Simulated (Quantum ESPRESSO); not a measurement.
# CdS (Hawleyite): pressure against volume, fitted and tested on a withheld row

System: CdS (Hawleyite), 1 Cd and 1 S in the cell, space group F-43m. From the study “CdS (Hawleyite): phonon deformation potentials, worked out”.

Method: DFT LDA, scalar-relativistic, plane waves, JTH PAW pseudopotentials (Quantum ESPRESSO 7.5). Settings shared by all rows: cutoff 50 Ry, 8×8×8 k-mesh, fixed occupations, SCF threshold 1.00e-12 Ry.

Each row is one run; the cell is scaled evenly and the fractional positions agree within 0.0002.

The table, with one value held back (times on 4 MPI ranks of Intel Xeon Platinum 8488C (Sapphire Rapids), shared host):

| volume (Å³/atom) | pressure (GPa) | time |
| --- | --- | --- |
| 22.416 | 4.718 | 8.6 s |
| 23.132 | 2.083 | 8.5 s |
| 23.847 | ? | 8.7 s |
| 24.563 | -2.023 | 7.7 s |
| 25.278 | -3.613 | 7.7 s |

Q: Fit the rows given and predict the pressure at volume = 23.847 Å³/atom.

**Law.** The bulk modulus is B = −dP/d ln V, and it changes with volume, so the pressure is fitted as a parabola in u = ln(V/23.847). In symbols, P = c0 + c1 u + c2 u², with pressure in GPa.

**Fit.** Least squares on 4 rows gives c0 = -0.14231, c1 = -68.6639 and c2 = 158.136.

| volume (Å³/atom) | u | computed | fit | computed − fit |
| --- | --- | --- | --- | --- |
| 22.416 | -0.061883 | 4.718 | 4.7124 | 0.0056 |
| 23.132 | -0.030441 | 2.083 | 2.0945 | -0.0115 |
| 24.563 | 0.029583 | -2.023 | -2.0352 | 0.0122 |
| 25.278 | 0.058276 | -3.613 | -3.6067 | -0.0063 |

At V = 23.847, where u = 0, the slope gives B = −dP/d ln V = 68.7 GPa. The fit crosses zero pressure at u = -0.00206, V = 23.8 Å³/atom.

**Prediction.** At volume = 23.847 Å³/atom, u = 0, so the law predicts -0.1423 GPa. The computed value is -0.142 GPa, within one unit of its last digit of the prediction. The row lies between fitted rows, so this is an interpolation.

[Hosts, paths, dates, database ids (printed as entryN), source tags and the programs' standing remarks are cut or masked in the printed files.]
